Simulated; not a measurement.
# Collinear magnetic orders of Cr2FeS4, part 2 of 2

Does Cr2FeS4 prefer parallel or opposed moments?

Plane-wave spin-polarised DFT; first run at PBEsol with U = 4.55 eV on Cr d and U = 5.85 eV on Fe d; each input names its own settings.

So far, largest site moment (μB): step 2 (run 1 (ferro +++)) 3.17; step 3 (run 2 (ferri +−+)) 3.20.

In doubt: warnings of the run leave room for a lower electronic state (step 5), so energies may not be the lowest and differences between runs may mislead.

## (4) Start 3: antiferro q=(0,1/2,1/2) +−+−−+

Level of this step: PBEsol with U = 4.55 eV on Cr d and U = 5.85 eV on Fe d; plane-wave spin-polarised DFT, collinear, default PAW files, self-consistent single point.

Wavevectors q are in fractions of the reciprocal vectors of the first cell as typed.

The shells start from the occupation matrices of the lowest run so far, in the hope that the orders share one orbital state.

The cell is doubled to 14 atoms to hold this order.

File input.yaml:

```yaml
crystal:
  lattice:
    - [5.96617, -1.592163, 0.0]
    - [11.93234, 3.184326, 0.0]
    - [3.571318, 1.592163, 5.143296]
  atoms:
    - { symbol: Cr, position: [0.738129, 0.0287965, 0.680536], spin: 3.0 }
    - { symbol: Cr, position: [0.738129, 0.5287965, 0.680536], spin: -3.0 }
    - { symbol: Cr, position: [0.261871, 0.9712035, 0.319464], spin: 3.0 }
    - { symbol: Cr, position: [0.261871, 0.4712035, 0.319464], spin: -3.0 }
    - { symbol: Fe, position: [0.0, 0.0, 0.0], spin: -4.0 }
    - { symbol: Fe, position: [0.0, 0.5, 0.0], spin: 4.0 }
    - { symbol: S, position: [0.638213, 0.8297785, 0.978656] }
    - { symbol: S, position: [0.638213, 0.3297785, 0.978656] }
    - { symbol: S, position: [0.361787, 0.1702215, 0.021344] }
    - { symbol: S, position: [0.361787, 0.6702215, 0.021344] }
    - { symbol: S, position: [0.893506, 0.1666555, 0.560195] }
    - { symbol: S, position: [0.893506, 0.6666555, 0.560195] }
    - { symbol: S, position: [0.106494, 0.8333445, 0.439805] }
    - { symbol: S, position: [0.106494, 0.3333445, 0.439805] }
magnetization:
  spin_polarized: true
kpoints:
  mp_grid: { grid: [9, 5, 5] }
hamiltonian:
  xc: pbesol
  hubbard:
    occupation_matrices:
      a0_more:
        matrix:
          - [0.9565, 0.0515, 0.0, 0.0569, 0.0]
          - [0.0515, 0.7709, 0.0, -0.1718, 0.0]
          - [0.0, 0.0, 0.6694, 0.0, 0.1764]
          - [0.0569, -0.1718, 0.0, 0.8237, 0.0]
          - [0.0, 0.0, 0.1764, 0.0, 0.8568]
      a0_less:
        matrix:
          - [0.0869, -0.0095, 0.0, -0.0416, 0.0]
          - [-0.0095, 0.1886, 0.0, 0.0539, 0.0]
          - [0.0, 0.0, 0.2143, 0.0, -0.0657]
          - [-0.0416, 0.0539, 0.0, 0.1715, 0.0]
          - [0.0, 0.0, -0.0657, 0.0, 0.1667]
      a1_more:
        matrix:
          - [0.9501, 0.0658, 0.0, 0.0677, 0.0]
          - [0.0658, 0.7252, 0.0, -0.2064, 0.0]
          - [0.0, 0.0, 0.6079, 0.0, 0.2098]
          - [0.0677, -0.2064, 0.0, 0.7911, 0.0]
          - [0.0, 0.0, 0.2098, 0.0, 0.8407]
      a1_less:
        matrix:
          - [0.1445, -0.0123, 0.0, -0.0613, 0.0]
          - [-0.0123, 0.2109, 0.0, 0.0739, 0.0]
          - [0.0, 0.0, 0.2582, 0.0, -0.0833]
          - [-0.0613, 0.0739, 0.0, 0.2121, 0.0]
          - [0.0, 0.0, -0.0833, 0.0, 0.2015]
      a2_more:
        matrix:
          - [0.9699, 0.0027, 0.0, 0.003, 0.0]
          - [0.0027, 0.9821, 0.0, -0.0047, 0.0]
          - [0.0, 0.0, 0.9905, 0.0, -0.0015]
          - [0.003, -0.0047, 0.0, 0.9918, 0.0]
          - [0.0, 0.0, -0.0015, 0.0, 0.9757]
      a2_less:
        matrix:
          - [0.273, 0.0549, 0.0, 0.0607, 0.0]
          - [0.0549, 0.7504, 0.0, 0.3524, 0.0]
          - [0.0, 0.0, 0.0449, 0.0, -0.0051]
          - [0.0607, 0.3524, 0.0, 0.2729, 0.0]
          - [0.0, 0.0, -0.0051, 0.0, 0.2762]
    sites:
      - { site: 0, l: d, u_eff: 4.55, starting_ns: [{ spin: up, occupation_matrix: a0_more }, { spin: down, occupation_matrix: a0_less }] }
      - { site: 1, l: d, u_eff: 4.55, starting_ns: [{ spin: up, occupation_matrix: a0_less }, { spin: down, occupation_matrix: a0_more }] }
      - { site: 2, l: d, u_eff: 4.55, starting_ns: [{ spin: up, occupation_matrix: a1_more }, { spin: down, occupation_matrix: a1_less }] }
      - { site: 3, l: d, u_eff: 4.55, starting_ns: [{ spin: up, occupation_matrix: a1_less }, { spin: down, occupation_matrix: a1_more }] }
      - { site: 4, l: d, u_eff: 5.85, starting_ns: [{ spin: up, occupation_matrix: a2_less }, { spin: down, occupation_matrix: a2_more }] }
      - { site: 5, l: d, u_eff: 5.85, starting_ns: [{ spin: up, occupation_matrix: a2_more }, { spin: down, occupation_matrix: a2_less }] }
    projectors: ortho-atomic
scf:
  occupations: { method: fermi_dirac, width: 0.1 }
  lower_state_search: "off"
checkpoint:
  write: ground.run
  compress: false
  write_wavefunctions: false
  write_every: 100000
```

The run is started by

```bash
dft run input.yaml --threads 4 --pin off --max-ram 8192MiB --backend cpu --events-out ev --progress --plain --runs-dir out
```

Numbers of over 12 decimals in the logs are rounded to 6 here.

The program printed:

```text
Warning: crystal.symmetry: narrowed to the stabiliser of the occupation matrices — unitary ops 2 → 1, anti-unitary 2 → 1; lowered by the specified shells (site 0, l: d), (site 1, l: d), (site 2, l: d), (site 3, l: d); largest admitted image defect 4.4e-16, smallest excluded 6.2e-2 — at a splitting's scale: the group the occupation matrices' own texture admits
Engine: dft, aarch64-unknown-linux-gnu
Pseudopotentials: kind: paw
Pseudopotential: Cr, paw, valence charge 14, recommended cutoff 420 eV (normal), Cr.paw
[...]
SCF iter  43: F=—  HF=-29361.852257 eV  |F-HF|=—  |Δ(HF+E_count)|=   2.10e-3  Δρ=1.15e-3 (↑1.15e-3 ↓1.15e-3)  dr2=1.26e-3  dr2_m=1.20e-3  M=0.000 μB ∫|m|=20.747 μB  ethr=7.66e-8  ⟨swp⟩=1.0  Hψ=31931  notcnv=0
Mixer restart at iter 43: flushing history
iteration 43: the SCF's residuals had fallen too slowly under its mixing. It goes on by minimising its free energy, and can end on another state than longer mixing would; under `scf.algorithm: density_mixing` no SCF does so, but by `scf.convergence.dm_fallback`
```

Wall time 6.5 min (4 threads of Arm Neoverse V1, shared host); peak memory 5 GiB.

Residual by cycle:

cycle, log10 residual and a bar from the least value:
```
        1        1.4 ##############################
        5       -1.5 ##############
        9       -3.6 ##
       12       -3.2 ####
       16       -3.4 ###
       20       -3.4 ###
       24       -3.8 #
       28       -3.9 
       32       -3.8 #
       35       -3.6 ##
       39       -4.0 
       43       -2.9 ######
```

The run was cut off at its time limit.

After 43 cycles the residual stands at 0.0013.

## (5) Start 4: antiferro q=(0,1/2,1/2) +−−++−

A self-consistent run from these starting moments shows which magnetic state they lead to.

To compare like with like, the orbital state of the lowest run so far is carried over.

This order needs a doubled cell of 14 atoms.

input.yaml: that of step 4 with these lines changed.

```diff
@@ -8,6 +8,6 @@
     - { symbol: Cr, position: [0.738129, 0.5287965, 0.680536], spin: -3.0 }
-    - { symbol: Cr, position: [0.261871, 0.9712035, 0.319464], spin: 3.0 }
-    - { symbol: Cr, position: [0.261871, 0.4712035, 0.319464], spin: -3.0 }
-    - { symbol: Fe, position: [0.0, 0.0, 0.0], spin: -4.0 }
-    - { symbol: Fe, position: [0.0, 0.5, 0.0], spin: 4.0 }
+    - { symbol: Cr, position: [0.261871, 0.9712035, 0.319464], spin: -3.0 }
+    - { symbol: Cr, position: [0.261871, 0.4712035, 0.319464], spin: 3.0 }
+    - { symbol: Fe, position: [0.0, 0.0, 0.0], spin: 4.0 }
+    - { symbol: Fe, position: [0.0, 0.5, 0.0], spin: -4.0 }
     - { symbol: S, position: [0.638213, 0.8297785, 0.978656] }
@@ -73,6 +73,6 @@
       - { site: 1, l: d, u_eff: 4.55, starting_ns: [{ spin: up, occupation_matrix: a0_less }, { spin: down, occupation_matrix: a0_more }] }
-      - { site: 2, l: d, u_eff: 4.55, starting_ns: [{ spin: up, occupation_matrix: a1_more }, { spin: down, occupation_matrix: a1_less }] }
-      - { site: 3, l: d, u_eff: 4.55, starting_ns: [{ spin: up, occupation_matrix: a1_less }, { spin: down, occupation_matrix: a1_more }] }
-      - { site: 4, l: d, u_eff: 5.85, starting_ns: [{ spin: up, occupation_matrix: a2_less }, { spin: down, occupation_matrix: a2_more }] }
-      - { site: 5, l: d, u_eff: 5.85, starting_ns: [{ spin: up, occupation_matrix: a2_more }, { spin: down, occupation_matrix: a2_less }] }
+      - { site: 2, l: d, u_eff: 4.55, starting_ns: [{ spin: up, occupation_matrix: a1_less }, { spin: down, occupation_matrix: a1_more }] }
+      - { site: 3, l: d, u_eff: 4.55, starting_ns: [{ spin: up, occupation_matrix: a1_more }, { spin: down, occupation_matrix: a1_less }] }
+      - { site: 4, l: d, u_eff: 5.85, starting_ns: [{ spin: up, occupation_matrix: a2_more }, { spin: down, occupation_matrix: a2_less }] }
+      - { site: 5, l: d, u_eff: 5.85, starting_ns: [{ spin: up, occupation_matrix: a2_less }, { spin: down, occupation_matrix: a2_more }] }
     projectors: ortho-atomic
```

The program printed:

```text
[...]
Crystal: 14 atoms, lattice volume = 195.427 Å³
Basis set: ecut = 420 eV, 3807 PW (Γ)
Bands: 94, of which v1, the nominal top of the filled ones, is band 68 counted from 1 (67 counted from 0)
Symmetry: 1 space group operations
[...]
k-points: 113 of 225 (time reversal used)
[...]
Starting moments: Σ|m| = 20 μB on 6 of 14 sites
[...]
Free energy (F): -29361.670420 eV
[...]
Internal energy: -29361.605821 eV  (E = F + TS)
E sigma→0 (E₀):  -29361.638121 eV
Entropy (-TS):   -0.064600 eV (-4.614 meV/atom)
Fermi energy:    13.040537 eV
[...]
--- Specified on-site occupations, and those of the state reported ---
  electrons in the specified blocks: 32.7498 specified, 32.7572 found
[...]
and 4 further, of a largest change up to 0.0357
Occupation matrices written to <dir>
[key lines of the parts left out:]
SCF converged after 32 iterations
Magnetization: 0.0000 μB (68.0000 up, 68.0000 down)
```

Run time: 3.7 min. Hardware: 4 threads; peak memory 3 GiB.

The run ends antiferromagnetic, with moments up to 3.14 μB, 35.2 meV an atom below the first run in free energy.

## (6) Order 5, typed as antiferro q=(1/2,1/2,1/2) +−+−+−

The density is converged from the given moments; the state reached depends on that start.

To compare like with like, the orbital state of the lowest run so far is carried over.

This order needs a doubled cell of 14 atoms.

This run holds the same structure in another cell (a 6.175 → 12.350 Å, b 12.350 → 11.932 Å, α 53.3 → 56.4°, β 61.9 → 53.3°, γ 29.9 → 14.9°).

input.yaml: that of step 5 with these lines changed.

```diff
@@ -2,20 +2,20 @@
   lattice:
-    - [5.96617, -1.592163, 0.0]
-    - [11.93234, 3.184326, 0.0]
-    - [3.571318, 1.592163, 5.143296]
+    - [11.93234, -3.184326, 0.0]
+    - [11.93234, 0.0, 0.0]
+    - [3.571318, -1.592163, 5.143296]
   atoms:
-    - { symbol: Cr, position: [0.738129, 0.0287965, 0.680536], spin: 3.0 }
-    - { symbol: Cr, position: [0.738129, 0.5287965, 0.680536], spin: -3.0 }
-    - { symbol: Cr, position: [0.261871, 0.9712035, 0.319464], spin: -3.0 }
-    - { symbol: Cr, position: [0.261871, 0.4712035, 0.319464], spin: 3.0 }
+    - { symbol: Cr, position: [0.659732, 0.738129, 0.680536], spin: 3.0 }
+    - { symbol: Cr, position: [0.159732, 0.738129, 0.680536], spin: -3.0 }
+    - { symbol: Cr, position: [0.840268, 0.261871, 0.319464], spin: 3.0 }
+    - { symbol: Cr, position: [0.340268, 0.261871, 0.319464], spin: -3.0 }
     - { symbol: Fe, position: [0.0, 0.0, 0.0], spin: 4.0 }
-    - { symbol: Fe, position: [0.0, 0.5, 0.0], spin: -4.0 }
-    - { symbol: S, position: [0.638213, 0.8297785, 0.978656] }
-    - { symbol: S, position: [0.638213, 0.3297785, 0.978656] }
-    - { symbol: S, position: [0.361787, 0.1702215, 0.021344] }
-    - { symbol: S, position: [0.361787, 0.6702215, 0.021344] }
-    - { symbol: S, position: [0.893506, 0.1666555, 0.560195] }
-    - { symbol: S, position: [0.893506, 0.6666555, 0.560195] }
-    - { symbol: S, position: [0.106494, 0.8333445, 0.439805] }
-    - { symbol: S, position: [0.106494, 0.3333445, 0.439805] }
+    - { symbol: Fe, position: [0.5, 0.0, 0.0], spin: -4.0 }
+    - { symbol: S, position: [0.510672, 0.638213, 0.978656] }
+    - { symbol: S, position: [0.010672, 0.638213, 0.978656] }
+    - { symbol: S, position: [0.989328, 0.361787, 0.021344] }
+    - { symbol: S, position: [0.489328, 0.361787, 0.021344] }
+    - { symbol: S, position: [0.7199025, 0.893506, 0.560195] }
+    - { symbol: S, position: [0.2199025, 0.893506, 0.560195] }
+    - { symbol: S, position: [0.7800975, 0.106494, 0.439805] }
+    - { symbol: S, position: [0.2800975, 0.106494, 0.439805] }
 magnetization:
@@ -23,3 +23,3 @@
 kpoints:
-  mp_grid: { grid: [9, 5, 5] }
+  mp_grid: { grid: [9, 9, 9] }
 hamiltonian:
@@ -73,4 +73,4 @@
       - { site: 1, l: d, u_eff: 4.55, starting_ns: [{ spin: up, occupation_matrix: a0_less }, { spin: down, occupation_matrix: a0_more }] }
-      - { site: 2, l: d, u_eff: 4.55, starting_ns: [{ spin: up, occupation_matrix: a1_less }, { spin: down, occupation_matrix: a1_more }] }
-      - { site: 3, l: d, u_eff: 4.55, starting_ns: [{ spin: up, occupation_matrix: a1_more }, { spin: down, occupation_matrix: a1_less }] }
+      - { site: 2, l: d, u_eff: 4.55, starting_ns: [{ spin: up, occupation_matrix: a1_more }, { spin: down, occupation_matrix: a1_less }] }
+      - { site: 3, l: d, u_eff: 4.55, starting_ns: [{ spin: up, occupation_matrix: a1_less }, { spin: down, occupation_matrix: a1_more }] }
       - { site: 4, l: d, u_eff: 5.85, starting_ns: [{ spin: up, occupation_matrix: a2_more }, { spin: down, occupation_matrix: a2_less }] }
```

The program printed:

```text
[...]
Crystal: 14 atoms, lattice volume = 195.427 Å³
Basis set: ecut = 420 eV, 3815 PW (Γ)
Bands: 94, of which v1, the nominal top of the filled ones, is band 68 counted from 1 (67 counted from 0)
Symmetry: 2 space group operations
[...]
k-points: 205 of 729 (time reversal used)
[...]
Starting moments: Σ|m| = 20 μB on 6 of 14 sites
[...]
Free energy (F): -29362.079916 eV
[...]
Internal energy: -29362.039718 eV  (E = F + TS)
E sigma→0 (E₀):  -29362.059817 eV
Entropy (-TS):   -0.040198 eV (-2.871 meV/atom)
Fermi energy:    13.116466 eV
[...]
--- Specified on-site occupations, and those of the state reported ---
  electrons in the specified blocks: 32.7498 specified, 32.7527 found
[...]
and 4 further, of a largest change up to 0.0337
Occupation matrices written to <dir>
[key lines of the parts left out:]
SCF converged after 22 iterations
Magnetization: 0.0000 μB (68.0000 up, 68.0000 down)
```

The job ended after 4.9 min (4 threads; peak memory 5 GiB; 19 min of CPU time).

The run ends antiferromagnetic, with moments up to 3.19 μB, 64.4 meV an atom below the first run in free energy.

## (7) Run 6 (ferro +++)

The same order again, its shells started from the orbital state of the lowest run.

File input.yaml:

```yaml
crystal:
  lattice:
    - [5.96617, -1.592163, 0.0]
    - [5.96617, 1.592163, 0.0]
    - [-2.394852, 0.0, 5.143296]
  atoms:
    - { symbol: Cr, position: [0.738129, 0.738129, 0.680536], spin: 3.0 }
    - { symbol: Cr, position: [0.261871, 0.261871, 0.319464], spin: 3.0 }
    - { symbol: Fe, position: [0.0, 0.0, 0.0], spin: 4.0 }
    - { symbol: S, position: [0.638213, 0.638213, 0.978656] }
    - { symbol: S, position: [0.361787, 0.361787, 0.021344] }
    - { symbol: S, position: [0.893506, 0.893506, 0.560195] }
    - { symbol: S, position: [0.106494, 0.106494, 0.439805] }
magnetization:
  spin_polarized: true
kpoints:
  mp_grid: { grid: [10, 10, 6] }
hamiltonian:
  xc: pbesol
  hubbard:
    occupation_matrices:
      a0_more:
        matrix:
          - [0.9565, 0.0515, 0.0, 0.0569, 0.0]
          - [0.0515, 0.7709, 0.0, -0.1718, 0.0]
          - [0.0, 0.0, 0.6694, 0.0, 0.1764]
          - [0.0569, -0.1718, 0.0, 0.8237, 0.0]
          - [0.0, 0.0, 0.1764, 0.0, 0.8568]
      a0_less:
        matrix:
          - [0.0869, -0.0095, 0.0, -0.0416, 0.0]
          - [-0.0095, 0.1886, 0.0, 0.0539, 0.0]
          - [0.0, 0.0, 0.2143, 0.0, -0.0657]
          - [-0.0416, 0.0539, 0.0, 0.1715, 0.0]
          - [0.0, 0.0, -0.0657, 0.0, 0.1667]
      a1_more:
        matrix:
          - [0.9501, 0.0658, 0.0, 0.0677, 0.0]
          - [0.0658, 0.7252, 0.0, -0.2064, 0.0]
          - [0.0, 0.0, 0.6079, 0.0, 0.2098]
          - [0.0677, -0.2064, 0.0, 0.7911, 0.0]
          - [0.0, 0.0, 0.2098, 0.0, 0.8407]
      a1_less:
        matrix:
          - [0.1445, -0.0123, 0.0, -0.0613, 0.0]
          - [-0.0123, 0.2109, 0.0, 0.0739, 0.0]
          - [0.0, 0.0, 0.2582, 0.0, -0.0833]
          - [-0.0613, 0.0739, 0.0, 0.2121, 0.0]
          - [0.0, 0.0, -0.0833, 0.0, 0.2015]
      a2_more:
        matrix:
          - [0.9699, 0.0027, 0.0, 0.003, 0.0]
          - [0.0027, 0.9821, 0.0, -0.0047, 0.0]
          - [0.0, 0.0, 0.9905, 0.0, -0.0015]
          - [0.003, -0.0047, 0.0, 0.9918, 0.0]
          - [0.0, 0.0, -0.0015, 0.0, 0.9757]
      a2_less:
        matrix:
          - [0.273, 0.0549, 0.0, 0.0607, 0.0]
          - [0.0549, 0.7504, 0.0, 0.3524, 0.0]
          - [0.0, 0.0, 0.0449, 0.0, -0.0051]
          - [0.0607, 0.3524, 0.0, 0.2729, 0.0]
          - [0.0, 0.0, -0.0051, 0.0, 0.2762]
    sites:
      - { site: 0, l: d, u_eff: 4.55, starting_ns: [{ spin: up, occupation_matrix: a0_more }, { spin: down, occupation_matrix: a0_less }] }
      - { site: 1, l: d, u_eff: 4.55, starting_ns: [{ spin: up, occupation_matrix: a1_more }, { spin: down, occupation_matrix: a1_less }] }
      - { site: 2, l: d, u_eff: 5.85, starting_ns: [{ spin: up, occupation_matrix: a2_more }, { spin: down, occupation_matrix: a2_less }] }
    projectors: ortho-atomic
scf:
  occupations: { method: fermi_dirac, width: 0.1 }
  lower_state_search: "off"
checkpoint:
  write: ground.run
  compress: false
  write_wavefunctions: false
  write_every: 100000
```

The program printed:

```text
[...]
Crystal: 7 atoms, lattice volume = 97.714 Å³
Basis set: ecut = 420 eV, 1907 PW (Γ)
Bands: 47, of which v1, the nominal top of the filled ones, is band 34 counted from 1 (33 counted from 0)
Symmetry: 2 space group operations
k-points: 172 of 600 (time reversal used)
[...]
Starting moments: Σ|m| = 10 μB on 3 of 7 sites
[...]
Free energy (F): -14680.589129 eV
[...]
Internal energy: -14680.536633 eV  (E = F + TS)
E sigma→0 (E₀):  -14680.562881 eV
Entropy (-TS):   -0.052496 eV (-7.499 meV/atom)
Fermi energy:    13.313213 eV
[...]
--- Specified on-site occupations, and those of the state reported ---
  electrons in the specified blocks: 16.3749 specified, 16.2947 found
[...]
Occupation matrices written to <dir>
[key lines of the parts left out:]
SCF converged after 39 iterations
Magnetization: 9.9975 μB (38.9987 up, 29.0013 down)
```

It took 2.6 min on 4 threads; peak memory 1.5 GiB.

The program warns that the typed orbital occupations were not kept in this run.

The run ends ferromagnetic, with moments up to 3.17 μB.

It ends on the same state as the earlier run of this order.

## (8) The states side by side

Lowest of the starts tried; no proof of the ground state. Ranking, by row:

```
                     typed order        final state  order kept  energy over the lowest (meV an atom)  energy (meV a magnetic atom)  largest moment (μB)  net moment (μB a cell)  atoms
                       ferri +-+      ferrimagnetic         yes                                     0                             0                3.199                   3.949      7
antiferro q=(1/2,1/2,1/2) +-+-+-  antiferromagnetic         yes                                 3.996                         9.323                3.185                       0     14
  antiferro q=(0,1/2,1/2) +--++-  antiferromagnetic         yes                                 33.24                         77.57                3.136                       0     14
                       ferro +++      ferromagnetic         yes                                  68.4                         159.6                3.166                   9.997      7
```

## (9) What came out

```json
{
  "lowest state found": "ferrimagnetic (typed ferri +−+)",
  "largest site moment in that state": "3.20 μB",
  "net moment a cell in that state": "3.95 μB",
  "next state": "antiferromagnetic, 9.32 meV a magnetic atom higher"
}
```

**Reading.** Of the runs that finished, the ferrimagnetic state from the start «ferri +−+» lies lowest, with moments up to 3.20 μB, 9.3 meV a magnetic atom below the next, an antiferromagnetic state. Some runs did not keep the orbital occupations they were started from; how far that moves their energies was not tested. Not in the ranking, since the run did not finish: «antiferro q=(0,1/2,1/2) +−+−−+».

What this leaves open: The k meshes of the cells are not all equivalent, which blurs small differences. Only free energies at a smearing of 0.1 eV are compared; with states at the Fermi level the differences shift at zero width. Only 4 distinct collinear end states were compared; further patterns, canted and longer-period orders are not in the ranking. The cell is a computed entry of a database, at its computed volume; whether it is the phase that this substance takes at low temperature was not checked, so the results belong to this structure alone. The program's own search for lower states was off in the run that this rests on. This state has no gap, for one spin at least. Whether the real crystal is a metal was not checked: correlation or a distortion that this level or cell lacks can open a gap in such compounds, and a U can create order in a metal.

[Logs and program files are shortened in this print: banners, set-up blocks, solver, clock and traceback lines can be left out without a mark of their own.]

[Logs are printed without paths, hosts, clocks, repeated set-up lines and the standing remarks that a program may print on its own settings, such as how far it seeks lower states.]

[Hosts, paths, dates, database ids (printed as entryN), source tags and the programs' standing remarks are cut or masked in the printed files.]

[Where a cell is said to come from a database of computed structures, the database is the Materials Project.]
